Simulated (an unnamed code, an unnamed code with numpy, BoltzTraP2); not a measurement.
# Band extrema and thermoelectric coefficients of WS2 (Tungstenite), part 3 of 3

Aim: where do the bands of WS2 (Tungstenite) have their extrema, how heavy are electrons and holes, and what Seebeck coefficient follows?

unnamed code; DFT PBEsol+D4, scalar-relativistic, plane waves, PAW.

So far. Step 5 (Band mesh and path): The path shows an indirect gap of 0.80 eV (valence top at T, conduction bottom between Γ and S0). The least direct gap is 2.00 eV. Step 8 (Effective masses): The refined gap is 0.790 eV, 21 meV under the value on the ground-state mesh, which misses an extremum. Spin–orbit coupling is left out, and with these heavy atoms it can move the edges and change the masses.

## Step 9: Transport from the interpolated bands

Boltzmann transport with one relaxation time: doping only moves the chemical potential, and τ drops out of the Seebeck and Hall coefficients.

This step: DFT PBEsol+D4, scalar-relativistic, plane waves, PAW (unnamed code with numpy post-processing).

This step gave:

| Property | Result |
| --- | --- |
| hole density-of-states mass at 300 K | 0.615 m_e, all valleys |
| electron density-of-states mass at 300 K | 1.69 m_e, all valleys; rough where light |
| gap used | 0.7902 eV |

Rigid bands, constant relaxation time; rows that the mesh does not resolve are left out; y agrees with x. Transport, by row, the first 40 of 48 rows:

```csv
T (K),"doping (cm^-3, + holes)",mu - E_VBM (eV),S x (uV/K),S z (uV/K),sigma/tau x (1/(Ω m s)),sigma/tau z (1/(Ω m s)),kappa_e/tau x (W/(m K s)),kappa_e/tau z (W/(m K s)),S² sigma/tau x (W/(m K² s)),S² sigma/tau z (W/(m K² s)),"R_H, B along z (cm³/C)",Lorenz number (1e-8 V²/K²),conductivity mass (m_e),minority/majority carriers,mean S with tau ~ 1/DOS (uV/K)
300,-1.00e21,0.9881,-52,-53.8,4.15e19,5.90e19,2.88e14,4.15e14,1.12e11,1.71e11,-0.00608,2.33,0.595,3.00e-19,-24.5
300,-3.00e20,0.8782,-104.1,-105.2,1.38e19,1.92e19,8.76e13,1.23e14,1.49e11,2.13e11,-0.0207,2.13,0.542,7.10e-17,-68.8
300,-1.00e20,0.8214,-175.8,-176.7,4.75e18,6.61e18,2.80e13,3.92e13,1.47e11,2.06e11,-0.0623,1.97,0.525,1.90e-15,-133.7
300,-3.00e19,0.7793,-270,-270.9,1.45e18,2.01e18,8.12e12,1.14e13,1.05e11,1.47e11,-0.208,1.88,0.518,3.30e-14,-223.7
300,-1.00e19,0.7477,-361.8,-362.6,4.84e17,6.71e17,2.68e12,3.74e12,6.33e10,8.82e10,-0.624,1.85,0.516,3.30e-13,-313.9
300,-3.00e18,0.7155,-464.5,-465.4,1.45e17,2.02e17,7.99e11,1.12e12,3.14e10,4.36e10,-2.08,1.84,0.515,3.90e-12,-416
300,-1.00e18,0.6867,-558.9,-559.7,4.84e16,6.72e16,2.66e11,3.72e11,1.51e10,2.10e10,-6.24,1.84,0.515,3.50e-11,-510.2
300,-1.00e17,0.6271,-757.2,-758,4.85e15,6.72e15,2.66e10,3.72e10,2.78e9,3.86e9,-62.4,1.84,0.515,3.50e-9,-708.4
300,1.00e17,0.1239,628.5,630,5.24e15,3.29e15,2.91e10,1.84e10,2.07e9,1.31e9,62.6,1.86,0.614,3.50e-9,580.7
300,1.00e18,0.0637,430.7,432.2,5.23e16,3.29e16,2.92e11,1.84e11,9.71e9,6.15e9,6.25,1.86,0.614,3.40e-11,383.3
300,3.00e18,0.0338,337.4,338.8,1.57e17,9.88e16,8.81e11,5.56e11,1.78e10,1.13e10,2.08,1.87,0.615,3.60e-12,290.9
300,1.00e19,-0.0024,238.1,239.4,5.21e17,3.29e17,2.99e12,1.89e12,2.95e10,1.88e10,0.625,1.91,0.617,2.70e-13,194.5
300,3.00e19,-0.0448,155.1,155.9,1.55e18,9.83e17,9.35e12,5.94e12,3.73e10,2.39e10,0.208,2.01,0.621,1.70e-14,117.5
300,1.00e20,-0.1201,83.1,83.7,5.04e18,3.21e18,3.34e13,2.14e13,3.48e10,2.25e10,0.0625,2.21,0.636,2.80e-16,56
300,3.00e20,-0.2505,42.2,43.4,1.44e19,9.31e18,1.02e14,6.60e13,2.55e10,1.75e10,0.0209,2.36,0.667,6.00e-19,24.9
300,1.00e21,-0.5283,19.7,21.5,4.21e19,2.88e19,3.06e14,2.10e14,1.64e10,1.33e10,0.00632,2.43,0.748,3.90e-24,8.9
600,-1.00e21,0.9731,-101.8,-103.6,3.98e19,5.71e19,5.25e14,7.34e14,4.12e11,6.13e11,-0.00597,2.18,0.619,2.40e-10,-53.2
600,-3.00e20,0.8517,-176.1,-178.2,1.30e19,1.84e19,1.55e14,2.19e14,4.03e11,5.83e11,-0.0205,1.99,0.571,8.20e-9,-125.6
600,-1.00e20,0.7752,-260.6,-262.6,4.46e18,6.27e18,5.06e13,7.18e13,3.03e11,4.32e11,-0.062,1.9,0.557,1.10e-7,-208
600,-3.00e19,0.7057,-360.5,-362.5,1.35e18,1.90e18,1.50e13,2.13e13,1.76e11,2.49e11,-0.207,1.86,0.552,1.40e-6,-306.8
600,-1.00e19,0.6468,-454,-456,4.52e17,6.33e17,5.01e12,7.10e12,9.31e10,1.32e11,-0.621,1.86,0.55,1.30e-5,-399.9
600,-3.00e18,0.5838,-557.1,-559.2,1.36e17,1.90e17,1.54e12,2.15e12,4.21e10,5.95e10,-2.07,1.89,0.549,1.50e-4,-502.2
600,-1.00e18,0.5268,-649.3,-652.6,4.54e16,6.35e16,6.23e11,7.88e11,1.91e10,2.71e10,-6.17,2.2,0.549,0.0013,-588.9
600,-1.00e17,0.4134,-655.5,-753.2,5.66e15,7.48e15,1.04e12,7.49e11,2.43e9,4.24e9,-38.4,25.1,-,0.11,-293.8
600,1.00e17,0.2973,560,411.3,6.21e15,4.36e15,9.62e11,1.19e12,1.95e9,7.38e8,42.9,30.9,-,0.11,620.1
600,1.00e18,0.1835,519.5,518.6,5.09e16,3.24e16,6.70e11,5.15e11,1.37e10,8.73e9,6.23,2.3,0.631,0.0013,472.8
600,3.00e18,0.1257,427.2,428.5,1.52e17,9.69e16,1.72e12,1.14e12,2.78e10,1.78e10,2.09,1.9,0.632,1.40e-4,379.5
600,1.00e19,0.06,325.3,326.8,5.06e17,3.23e17,5.66e12,3.67e12,5.36e10,3.45e10,0.626,1.87,0.633,1.20e-5,278.4
600,3.00e19,-0.0067,235.1,236.7,1.51e18,9.64e17,1.72e13,1.12e13,8.35e10,5.40e10,0.209,1.91,0.637,1.10e-6,190.6
600,1.00e20,-0.1019,145.4,147.2,4.94e18,3.17e18,5.98e13,3.90e13,1.05e11,6.87e10,0.0627,2.02,0.648,5.30e-8,106.7
600,3.00e20,-0.2416,81.6,84,1.42e19,9.23e18,1.87e14,1.23e14,9.43e10,6.51e10,0.0209,2.2,0.675,1.20e-9,51.3
600,1.00e21,-0.5225,40.8,42.8,4.18e19,2.87e19,6.10e14,4.08e14,6.94e10,5.24e10,0.00633,2.42,0.753,1.50e-12,16.3
900,-1.00e21,0.9464,-146.5,-142.8,3.78e19,5.38e19,7.25e14,9.20e14,8.11e11,1.10e12,-0.00583,2.04,0.653,3.30e-7,-83.2
900,-3.00e20,0.8075,-229.8,-228.9,1.22e19,1.72e19,2.18e14,2.86e14,6.42e11,9.03e11,-0.0202,1.93,0.61,6.60e-6,-167.4
900,-1.00e20,0.7075,-317.9,-317.6,4.15e18,5.86e18,7.28e13,9.58e13,4.19e11,5.91e11,-0.061,1.89,0.597,7.20e-5,-255
900,-3.00e19,0.6089,-418,-418.6,1.26e18,1.77e18,2.36e13,2.99e13,2.19e11,3.11e11,-0.203,2,0.592,8.60e-4,-352
900,-1.00e19,0.5227,-500.8,-507.2,4.26e17,5.98e17,1.32e13,1.35e13,1.07e11,1.54e11,-0.59,3.05,0.587,0.0078,-410
900,-3.00e18,0.4342,-503.7,-559.3,1.48e17,2.00e17,1.96e13,1.47e13,3.76e10,6.25e10,-1.42,12.1,-,0.075,-248.3
900,-1.00e18,0.3754,-300,-472.3,8.96e16,1.07e17,2.97e13,2.33e13,8.06e9,2.38e10,-1.05,32.1,-,0.34,107
900,-1.00e17,0.3381,-47.2,-293,8.10e16,8.24e16,3.25e13,2.92e13,1.80e8,7.08e9,0.41,42.8,-,0.89,298.9
```

Mean of the diagonal. The Seebeck coefficient by p-type doping:

```csv
p-type doping (cm^-3),300 K (μV/K),600 K (μV/K),900 K (μV/K)
1.0e17,629,510,-68.1
1.0e18,431,519,173
3.0e18,338,428,370
1.0e19,238,326,367
3.0e19,155,236,286
1.0e20,83.3,146,192
3.0e20,42.6,82.4,117
1.0e21,20.3,41.4,65.2
```

The density of states has structure finer than the step of the table below, so its rows give means over 0.2 eV, whole bins alone (the curve runs from -1.5 to 2.28 eV). Peaks (eV: height): 2.00: 4.6, 2.20: 4.79.

The density of states by energy, zero at the valence-band maximum; means over each step:

```csv
energy (eV),density of states (states/eV/cell)
-1.4,1.79
-1.2,1.25
-1.0,0.789
-0.8,0.418
-0.6,0.181
-0.4,0.130
-0.2,0.0814
0.0,0.0181
0.2,0
0.4,0
0.6,0
0.8,0.0943
1.0,0.438
1.2,0.956
1.4,1.50
1.6,2.09
1.8,2.38
2.0,4.05
```

The hot, lightly doped rows show conduction by both carriers. Its onset is set by the gap, which a semilocal level does not get right.

Settings: bands on 18×18×18 points, 3234 star functions (5 a point), sums on 120×120×120; no shift of the gap.

The thermal density-of-states mass of electrons, 1.7 mₑ, agrees with 1.6 mₑ from the curvature and the valley count.

## Step 10: The same bands in BoltzTraP2

BoltzTraP2 reads the same dense bands, as an independent check.

This step: DFT PBEsol+D4, scalar-relativistic, plane waves, PAW; rigid bands, constant relaxation time (BoltzTraP2 26.3.1).

The run is started by

```console
$ btp2 -vv -n 2 interpolate -m 8 -e -0.1 -E 0.1 boltztrap.boltztrap
$ btp2 -vv -n 2 integrate interpolation.bt2 300:1000:300
```

Numbers of over 12 decimals in the logs are rounded to 6 here.

The log of the run:

```text
[... loader messages cut ...]
INFO    │ successfully loaded a VASP calculation
INFO    │ Fermi energy: 0.478464
INFO    │ Number of independent second-order linear response tensors: 2
INFO    │ Nvalence (before BANDANA) = 26.0
INFO    │ BANDANA output
INFO    │ 11 0.344812 0.408195 True
INFO    │ 12 0.385681 0.463559 True
INFO    │ 13 0.493376 0.548244 True
INFO    │ 14 0.526186 0.568996 True
INFO    │ 15 0.543687 0.594541 True
INFO    │ 16 0.548683 0.645895 True
INFO    │ Nvalence (after BANDANA chops off low and high lying bands) = 4.0
INFO    │ there are 580 irreducible k points in the input
INFO    │ 4640 irreducible k points have been requested
INFO    │ 12 unique rotations
INFO    │ 55680 total k points in the sphere
INFO    │ 4842 irreducible k points have been generated
INFO    │ the interpolation took 0.943 s
INFO    │ about to save the results to <dir>
INFO    │ saving the results took 0.124 s
INFO    │ successfully loaded a BT2 calculation
INFO    │ Fermi energy: 0.478464
INFO    │ sucessfully loaded interpolation.bt2
INFO    │ rebuilding the bands took 0.705 s
INFO    │ computing the DOS took 0.399 s
INFO    │ smoothing the DOS took 0.000374 s
INFO    │ Temperatures: [300. 600. 900.]
INFO    │ Fermi level from DFT: 0.478464
INFO    │ Refined Fermi level: 0.478170
INFO    │ Intrinsic chemical potential for each T: [0.47816966 0.47816966 0.47816966]
INFO    │ Chemical potentials: [0.37085545 0.37133029 0.37180513 0.37227997 0.37275481 0.37322965
INFO    │  ...
INFO    │ computing the FD moments took 0.0772 s
INFO    │ trace output file: interpolation.trace
INFO    │ conductivity/seebeck output file: interpolation.condtens
INFO    │ Hall coefficient output file: interpolation.halltens
INFO    │ JSON output file: interpolation.btj
```

It took 5.1 s on 2 threads of AMD EPYC 9R45, shared host; peak memory 0.75 GiB; 5.2 s of CPU time.

Resolved: 1.6 or more steps of the interpolation mesh to the thermal or Fermi wavevector, and some 400 points in the thermal shell; interpolated between the rows of .condtens and .halltens to the stated doping; y agrees with x. Transport, by row:

```csv
T (K),"doping (cm^-3, + holes)",mu - E_VBM (eV),S x (uV/K),S z (uV/K),sigma/tau x (1/(Ω m s)),sigma/tau z (1/(Ω m s)),kappa_e/tau x (W/(m K s)),kappa_e/tau z (W/(m K s)),"R_H xyz, B along z (cm³/C)",resolved by the mesh
300,-1.00e21,0.988,-51.5,-54.4,4.15e19,5.90e19,2.87e14,4.14e14,-0.00607,yes
300,-3.00e20,0.878,-104.1,-104.3,1.38e19,1.92e19,8.72e13,1.24e14,-0.0207,yes
300,-1.00e20,0.8212,-175.9,-175.8,4.75e18,6.65e18,2.80e13,3.90e13,-0.0625,no
300,-3.00e19,0.7792,-269.2,-270.5,1.45e18,2.02e18,8.22e12,1.13e13,-0.208,yes
300,-1.00e19,0.7475,-360.3,-362,4.86e17,6.75e17,2.72e12,3.74e12,-0.622,yes
300,-1.00e18,0.6865,-557.1,-558.9,4.88e16,6.77e16,2.71e11,3.72e11,-6.21,yes
300,1.00e18,0.0626,431.8,430.8,5.35e16,3.35e16,2.91e11,1.92e11,6.11,yes
300,1.00e19,-0.0034,238.6,240.2,5.33e17,3.31e17,2.99e12,1.91e12,0.611,yes
300,3.00e19,-0.0456,154.5,157.1,1.58e18,9.88e17,9.34e12,5.89e12,0.204,yes
300,1.00e20,-0.1202,82,83.6,5.03e18,3.21e18,3.35e13,2.14e13,0.0626,yes
300,3.00e20,-0.2508,42.9,44.3,1.45e19,9.33e18,1.00e14,6.66e13,0.0207,yes
300,1.00e21,-0.5282,23.4,20.9,4.24e19,2.87e19,2.99e14,2.11e14,0.00628,yes
600,-1.00e21,0.973,-101.8,-103.9,3.98e19,5.70e19,5.25e14,7.33e14,-0.00597,yes
600,-3.00e20,0.8516,-176,-178,1.30e19,1.83e19,1.55e14,2.20e14,-0.0205,yes
600,-1.00e20,0.775,-260.4,-262,4.46e18,6.27e18,5.06e13,7.21e13,-0.062,yes
600,-3.00e19,0.7055,-360.2,-361.8,1.35e18,1.90e18,1.51e13,2.14e13,-0.207,yes
600,-1.00e19,0.6466,-453.7,-455.3,4.52e17,6.34e17,5.02e12,7.12e12,-0.621,yes
600,-1.00e18,0.5266,-648.9,-651.9,4.54e16,6.36e16,6.21e11,7.87e11,-6.18,yes
600,1.00e18,0.1828,519.1,519,5.14e16,3.26e16,6.69e11,5.13e11,6.16,yes
600,1.00e19,0.0593,324.8,327.3,5.11e17,3.24e17,5.68e12,3.67e12,0.62,yes
600,3.00e19,-0.0073,234.6,237.1,1.52e18,9.67e17,1.73e13,1.12e13,0.207,yes
600,1.00e20,-0.1021,145.3,147.5,4.95e18,3.18e18,6.01e13,3.90e13,0.0626,yes
600,3.00e20,-0.2418,82,84.2,1.42e19,9.27e18,1.87e14,1.23e14,0.0209,yes
600,1.00e21,-0.5223,40.8,42.7,4.17e19,2.86e19,6.10e14,4.08e14,0.00634,yes
900,-1.00e21,0.9463,-146.5,-142.9,3.78e19,5.37e19,7.25e14,9.19e14,-0.00584,yes
900,-3.00e20,0.8073,-229.7,-228.9,1.22e19,1.72e19,2.18e14,2.86e14,-0.0202,yes
900,-1.00e20,0.7074,-317.7,-317.4,4.15e18,5.86e18,7.28e13,9.60e13,-0.061,yes
900,-3.00e19,0.6087,-417.8,-418.3,1.26e18,1.77e18,2.36e13,3.00e13,-0.203,yes
900,-1.00e19,0.5225,-500.5,-506.8,4.26e17,5.98e17,1.32e13,1.35e13,-0.59,yes
900,-1.00e18,0.3754,-299.4,-471.5,8.99e16,1.07e17,2.96e13,2.32e13,-1.03,yes
900,1.00e18,0.2914,246,33.8,9.73e16,7.92e16,2.75e13,3.02e13,1.87,yes
900,1.00e19,0.1415,369.1,362.2,5.01e17,3.24e17,1.32e13,1.23e13,0.609,yes
900,3.00e19,0.0491,285,286.9,1.48e18,9.50e17,2.65e13,1.84e13,0.208,yes
900,1.00e20,-0.0707,190.6,193.4,4.83e18,3.13e18,8.55e13,5.62e13,0.0627,yes
900,3.00e20,-0.2253,116.5,119.2,1.39e19,9.14e18,2.66e14,1.74e14,0.021,yes
900,1.00e21,-0.5095,65.9,63.6,4.14e19,2.81e19,9.45e14,5.81e14,0.00635,yes
```

Where its mesh resolves the carriers it lies within 3 µV/K of the own sums, in the mean over directions.

## Step 11: A request that does not fit, k-mesh 12×12×12

In this try the input is made faulty on purpose, to show what that does.

An input tried on the way.

This step: DFT PBEsol+D4, scalar-relativistic, plane waves, PAW (unnamed code).

input.yaml reads:

```yaml
crystal:
  lattice:
    - [1.5654994936, 0.903841554, 5.9664065407]
    - [-1.5654994936, 0.903841554, 5.9664065407]
    - [0.0, -1.8076831081, 5.9664065407]
  atoms:
    - { symbol: W, position: [0.9993487175, -0.0006512825, -0.0006512825] }
    - { symbol: S, position: [0.7535998049, 0.7535998049, 0.7535998049] }
    - { symbol: S, position: [0.5783514776, 0.5783514776, 0.5783514776] }
kpoints:
  mp_grid: { grid: [12, 12, 12] }
hamiltonian:
  xc: pbesol
  dispersion: d4
scf:
  occupations: { method: fermi_dirac, width: 0.05, conduction_electrons: -0.2 }
output:
  forces: true
  stress: true
  eigenvalues: true
```

The run is started by

```console
$ dft run input.yaml --threads 2 --pin off --max-ram 5120MiB --backend cpu --events-out ev --progress --plain --runs-dir out
```

The log of the run:

```text
Error: invalid value for `scf.occupations.conduction_electrons`: must be finite and ≥ 0.01; got -0.2
```

The job ended after 0.02 s (2 threads; peak memory 0.041 GiB).

The input was rejected at the start.

The program's message: “Error: invalid value for `scf.occupations.conduction_electrons`: must be finite and ≥ 0.01; got -0.2”

The fault put into the input: a negative number of excited electrons.

## Step 12: Results

```yaml
gap: 0.790 eV, indirect
valence_band_maximum: T
conduction_band_minimum: k = (0, 0.18, -0.18)
electron_masses_m: 0.393, 0.554, 0.559
electron_valleys: 6
hole_masses_m: 0.521, 0.521, 0.835
seebeck_coefficient_at_300_k_n_type_1e19_cm_minus3_x_y_z: -362, -362, -363 µV/K
seebeck_coefficient_at_300_k_p_type_1e19_cm_minus3_x_y_z: 238, 238, 239 µV/K
```

WS2 (Tungstenite) has an indirect gap of 0.79 eV at this level, from T to k = (0, 0.18, -0.18), with conductivity masses of 0.49 mₑ (from the curvature) for electrons and 0.60 mₑ for holes. At 1e20 cm⁻³ and 300 K the power factor over τ is larger for electrons, by a factor of 5.4; equal relaxation times are assumed, which favours heavy bands. At low doping and high temperature, carriers excited across this gap cut the Seebeck coefficient and raise the Lorenz number. BoltzTraP2 and the finer own interpolation differ by 0 µV/K in the median over 35 shared points, 2 at most. Between 1e17 and 1e18 cm⁻³ the Seebeck coefficient of holes falls by 198 µV/K, the (k/e) ln 10 = 198 µV/K a decade of a non-degenerate gas. The Lorenz number goes from 1.86 there (1.86 for one parabolic band at constant τ) to 2.43 at 1e21 cm⁻³, near the degenerate limit of 2.44, in 1e-8 V²/K². Semilocal functionals usually give gaps that are too small, and light masses that are too light along with them. Spin–orbit coupling is left out, which can shift and split bands of the heavier elements.

[Launcher and loader lines and one remark on files are left out of these logs.]

[Logs are printed without paths, hosts, clocks, repeated set-up lines and the standing remarks that a program may print on its own settings, such as how far it seeks lower states.]

[Hosts, paths, dates, database ids (printed as entryN), source tags and the programs' standing remarks are cut or masked in the printed files.]
